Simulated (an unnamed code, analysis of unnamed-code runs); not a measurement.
# CaZnF4 (I4_1/a): the host for defect calculations

Aim: the runs on the perfect crystal CaZnF4 (I4_1/a) that a defect calculation needs first.

Method: plane-wave PAW DFT, LDA; relaxation of the host's cell and atoms, in the first sound run; inputs show where later runs differ, in the unnamed code.

This is a report of a sequence of runs, with most program output left out.

**1. Set-up**

It takes space group I4_1/a (No. 88, tetragonal). Conventional cell: a = 5.261 Å, b = 5.261 Å, c = 10.998 Å, α = 90.00°, β = 90.00°, γ = 90.00°. Nearest to Ca lie 8 F at 2.33 to 2.37 Å. Zn has 4 F at 1.93 Å nearest. F has 1 Zn at 1.93 Å and 2 Ca at 2.33 to 2.37 Å nearest. Farther neighbours and most contacts between anions are not listed.

**2. Host cell relaxation**

Cell and atoms are relaxed together, until forces and stress fall under their thresholds.

The input, cell/input.yaml:

```yaml
crystal:
  lattice:
    - [-2.6302782, 2.6302782, 5.4988071]
    - [2.6302782, -2.6302782, 5.4988071]
    - [2.6302782, 2.6302782, -5.4988071]
  atoms:
    - { symbol: Ca, position: [0.75, 0.25, 0.5] }
    - { symbol: Ca, position: [0.0, 0.0, 0.0] }
    - { symbol: Zn, position: [0.25, 0.75, 0.5] }
    - { symbol: Zn, position: [0.5, 0.5, 0.0] }
    - { symbol: F, position: [0.33977865, 0.91969419, 0.93869181] }
    - { symbol: F, position: [0.66969419, 0.23100238, 0.07991554] }
    - { symbol: F, position: [0.15108684, 0.58977865, 0.92008446] }
    - { symbol: F, position: [0.98100238, 0.40108684, 0.06130819] }
    - { symbol: F, position: [0.76899762, 0.84891316, 0.43869181] }
    - { symbol: F, position: [0.59891316, 0.66022135, 0.57991554] }
    - { symbol: F, position: [0.08030581, 0.01899762, 0.42008446] }
    - { symbol: F, position: [0.41022135, 0.33030581, 0.56130819] }
basis:
  ecutwfc: 420
  xc_grid: 2
hamiltonian:
  xc: lda
kpoints:
  mp_grid: { grid: [8, 8, 8] }
scf:
  occupations: { method: fixed }
  max_iter: 100
relax:
  f_tol: 0.005
  max_steps: 60
  cell: {}
output:
  forces: true
  stress: true
checkpoint:
  write: "../cell.run"
  compress: false
  write_wavefunctions: false
  write_every: 100000
```

Started as:

```console
dft run input.yaml --threads 4 --pin off --max-ram 7536MiB --backend cpu --events-out ev --progress --plain --runs-dir out
```

Run time: 57 s. Hardware: 4 threads of Intel Xeon Platinum 8488C (Sapphire Rapids), shared host; peak memory 1 GiB.

The steps of the relaxation:

```csv
step,energy less that of the first step (eV),largest force component (eV/Å),pressure (GPa),volume (Å³)
1,0.0000,0.0748,-5.61,152.17
2,-0.1859,0.1181,-1.09,144.79
3,-0.2020,0.0164,0.00,143.49
4,-0.2020,0.0008,0.00,143.52
5,-0.1644,0.0011,-0.51,143.52
6,-0.1703,0.0040,0.05,142.74
7,-0.1706,0.0025,-0.01,142.71
8,-0.1658,0.0027,-0.04,142.71
9,-0.1660,0.0004,0.00,142.68
10*,-0.1658,0.0004,0.00,142.68
```

Relaxation steps marked * repeat the geometry before them on a plane-wave basis chosen anew for their cell, so energy and pressure can jump there. The log counts 3 steps on a newly chosen plane-wave basis, not all of them marked here; energy and pressure can jump at such steps.

The run keeps the 8 symmetry operations that it works with, so distortions that break them were not tested.

```
conventional cell, symmetrised  before   after  change
                         a (Å)   5.261   5.155  -2.0 %
                         b (Å)   5.261   5.155  -2.0 %
                         c (Å)  10.998  10.740  -2.3 %
              volume (Å³/atom)   12.68   11.89  -6.2 %
```

The atoms that moved most (Å, as changes of fractional coordinates times the final cell):

```csv
atom,dx,dy,dz,length
F6,-0.021,-0.007,-0.020,0.031
F8,0.007,-0.021,-0.020,0.031
F12,0.007,-0.021,0.020,0.031
F5,-0.007,0.021,-0.020,0.031
F9,-0.007,0.021,0.020,0.031
F11,0.021,0.007,0.020,0.031
F10,-0.021,-0.007,0.020,0.031
F7,0.021,0.007,-0.020,0.031
```

This step gave:

* pressure: -5.53e-4 GPa

The relaxation ends with a largest force component of 3.8e-4 eV/Å and a pressure of 0.00 GPa.

**3. Primitive cell on a dense mesh**

A dense mesh gives the host's converged energy, against which the supercell's sampling is tested.

This step: plane-wave PAW DFT, LDA; single point of the host's primitive cell on a dense mesh (unnamed code).

The input, dense/input.yaml:

```yaml
crystal:
  lattice:
    - [-2.5772952655, 2.5772952655, 5.3701372733]
    - [2.5772952655, -2.5772952655, 5.3701372733]
    - [2.5772952655, 2.5772952655, -5.3701372733]
  atoms:
    - { symbol: Ca, position: [0.75, 0.25, 0.5] }
    - { symbol: Ca, position: [0.0, 0.0, 0.0] }
    - { symbol: Zn, position: [0.25, 0.75, 0.5] }
    - { symbol: Zn, position: [0.5, 0.5, 0.0] }
    - { symbol: F, position: [0.34204535, 0.9163621294, 0.9414226159] }
    - { symbol: F, position: [0.6663621294, 0.2249395136, 0.0743167795] }
    - { symbol: F, position: [0.1506227341, 0.59204535, 0.9256832205] }
    - { symbol: F, position: [0.9749395136, 0.4006227341, 0.0585773841] }
    - { symbol: F, position: [0.7750604864, 0.8493772659, 0.4414226159] }
    - { symbol: F, position: [0.5993772659, 0.65795465, 0.5743167795] }
    - { symbol: F, position: [0.0836378706, 0.0250604864, 0.4256832205] }
    - { symbol: F, position: [0.40795465, 0.3336378706, 0.5585773841] }
basis:
  ecutwfc: 420
  xc_grid: 2
hamiltonian:
  xc: lda
kpoints:
  mp_grid: { grid: [8, 8, 8] }
scf:
  occupations: { method: fermi_dirac, width: 0.01 }
  max_iter: 80
```

It took 5.6 s on 4 threads; peak memory 0.95 GiB; 21 s of CPU time.

**4. Self-consistent run**

This step: plane-wave PAW DFT, LDA; single point of the defect-free supercell, a test of its k-points (unnamed code).

System of this step: CaZnF4 (I4_1/a). The cell holds 48 atoms: 8 Ca, 8 Zn and 32 F. Cell: a = 7.290 Å, b = 7.290 Å, c = 10.740 Å, α = 90.0°, β = 90.0°, γ = 90.0°.

The input, pristine.sampling/input.yaml:

```yaml
crystal:
  lattice:
    - [5.154590531, 5.154590531, 0.0]
    - [-5.154590531, 5.154590531, 0.0]
    - [0.0, 0.0, 10.7402745465]
  atoms:
    - { symbol: Ca, position: [0.25, 0.25, 0.25] }
    - { symbol: Ca, position: [0.25, 0.75, 0.75] }
    - { symbol: Ca, position: [0.75, 0.25, 0.75] }
    - { symbol: Ca, position: [0.75, 0.75, 0.25] }
    - { symbol: Ca, position: [0.0, 0.0, 0.0] }
    - { symbol: Ca, position: [0.0, 0.5, 0.5] }
    - { symbol: Ca, position: [0.5, 0.0, 0.5] }
    - { symbol: Ca, position: [0.5, 0.5, 0.0] }
[... 36 atom lines left out ...]
    - { symbol: F, position: [0.2792886921, 0.0371583897, 0.0915075682] }
    - { symbol: F, position: [0.2792886921, 0.5371583897, 0.5915075682] }
    - { symbol: F, position: [0.7792886921, 0.0371583897, 0.5915075682] }
    - { symbol: F, position: [0.7792886921, 0.5371583897, 0.0915075682] }
basis:
  ecutwfc: 420
  xc_grid: 2
hamiltonian:
  xc: lda
kpoints:
  mp_grid: { grid: [1, 1, 1] }
scf:
  occupations: { method: fermi_dirac, width: 0.01 }
  max_iter: 80
```

The job ended after 1.9 s (4 threads; peak memory 0.81 GiB).

This step gave:

- energy over dense mesh: 0.002905 eV/atom

**5. Defect free supercell relaxed from its symmetric sites**

This cell, the one that will hold the defects, is built from the relaxed host. Its coarser k-points can move the atoms a little, so it is relaxed from the symmetric sites, as the reference for the test of stability.

This step: plane-wave PAW DFT, LDA; relaxation of the defect-free supercell from its symmetric sites (unnamed code).

pristine.symmetric/input.yaml, as its differences from pristine.sampling/input.yaml of step 4:

```diff
@@ -64 +64,12 @@
   max_iter: 80
+output:
+  forces: true
+relax:
+  f_tol: 0.01
+  max_steps: 60
+  escape_saddle: false
+checkpoint:
+  write: "../pristine.symmetric.run"
+  compress: false
+  write_wavefunctions: false
+  write_every: 100000
```

Run time: 4.9 s. Hardware: 4 threads; peak memory 0.84 GiB; 16 s of CPU time.

The steps of the relaxation:

| step | energy less that of the first step (eV) | largest force component (eV/Å) |
| --- | --- | --- |
| 1 | 0.0000 | 0.0125 |
| 2 | -0.0013 | 0.0114 |
| 3 | -0.0024 | 0.0052 |

Forces are held to the 32 operations that the run works with; a distortion that breaks them can't arise in this run.

The atoms that moved most (Å):

| atom | dx | dy | dz | length |
| --- | --- | --- | --- | --- |
| F36 | -0.006 | 0.009 | 0.004 | 0.011 |
| F20 | -0.006 | 0.009 | -0.004 | 0.011 |
| F44 | 0.009 | 0.006 | 0.004 | 0.011 |
| F38 | -0.009 | -0.006 | 0.004 | 0.011 |
| F27 | 0.009 | 0.006 | -0.004 | 0.011 |
| F17 | -0.006 | 0.009 | -0.004 | 0.011 |
| F18 | -0.006 | 0.009 | -0.004 | 0.011 |
| F35 | -0.006 | 0.009 | 0.004 | 0.011 |

**6. Defect free supercell relaxed from displaced atoms**

This step: plane-wave PAW DFT, LDA; relaxation of the defect-free supercell from random displacements, a test of the host's stability (unnamed code).

pristine.rattled/input.yaml, as its differences from pristine.symmetric/input.yaml of step 5:

```diff
@@ -68,6 +68,6 @@
   f_tol: 0.01
-  max_steps: 60
-  escape_saddle: false
+  max_steps: 120
+  random_displacement: { amplitude: 0.08, seed: 57 }
 checkpoint:
-  write: "../pristine.symmetric.run"
+  write: "../pristine.rattled.run"
   compress: false
```

Elapsed: 8.1 s, on 4 threads; peak memory 0.84 GiB.

Relaxation path:

| step | energy less that of the first step (eV) | largest force component (eV/Å) |
| --- | --- | --- |
| 1 | 0.0000 | 1.7035 |
| 2 | -1.0042 | 0.8811 |
| 3 | -1.3807 | 0.0144 |
| 4 | -1.3807 | 0.0149 |
| 5 | -1.3812 | 0.0011 |

The atoms that moved most (Å, from the sites as typed, ahead of the random displacement, the mean shift of all atoms taken out):

```csv
atom,dx,dy,dz,length
F36,-0.011,0.015,0.009,0.021
F33,-0.011,0.015,0.008,0.020
F47,0.010,-0.015,0.008,0.020
F46,0.010,-0.015,0.008,0.020
F19,-0.009,0.015,-0.007,0.019
F29,0.009,-0.015,-0.007,0.019
F18,-0.009,0.015,-0.006,0.018
F32,0.008,-0.015,-0.005,0.018
```

The relaxation ends 29 meV an atom lower than the displaced start, with a largest force component of 0.0011 eV/Å.

**7. Outcome**

| Item | Value |
| --- | --- |
| primitive cell vectors, lengths | 6.490, 6.490, 6.490 Å |
| supercell relaxed in its symmetry less the displaced and relaxed one | 0.000 eV |
| energy an atom at the zone centre alone less that on the dense mesh | 0.003 eV |

In words: Step 2: First to last step the energy falls by 0.166 eV, across changes of basis; the largest move, 0.031 Å, is that of F6 and 7 other atoms alike. Step 5: From the first step to the last the energy fell by 0.002 eV, and the largest move was 0.011 Å (F36 and 31 other atoms alike). Step 6: The energy fell by 1.381 eV from the randomly displaced start; against the sites as typed, F36 ends farthest off, by 0.02 Å, once the mean shift is taken out. The displaced cell ends within 0.01 eV of the symmetric one relaxed in its symmetry, so no lower structure shows in this supercell. All at zero temperature.

[Logs are printed without paths, hosts, clocks, repeated set-up lines and the standing remarks that a program may print on its own settings, such as how far it seeks lower states.]

[Hosts, paths, dates, database ids (printed as entryN), source tags and the programs' standing remarks are cut or masked in the printed files.]

[Runs of the host that timed out are not shown.]

[For some hosts the program warned that the k-mesh of the response run may be too coarse for force constants and the static dielectric constant; such warnings are not always shown.]
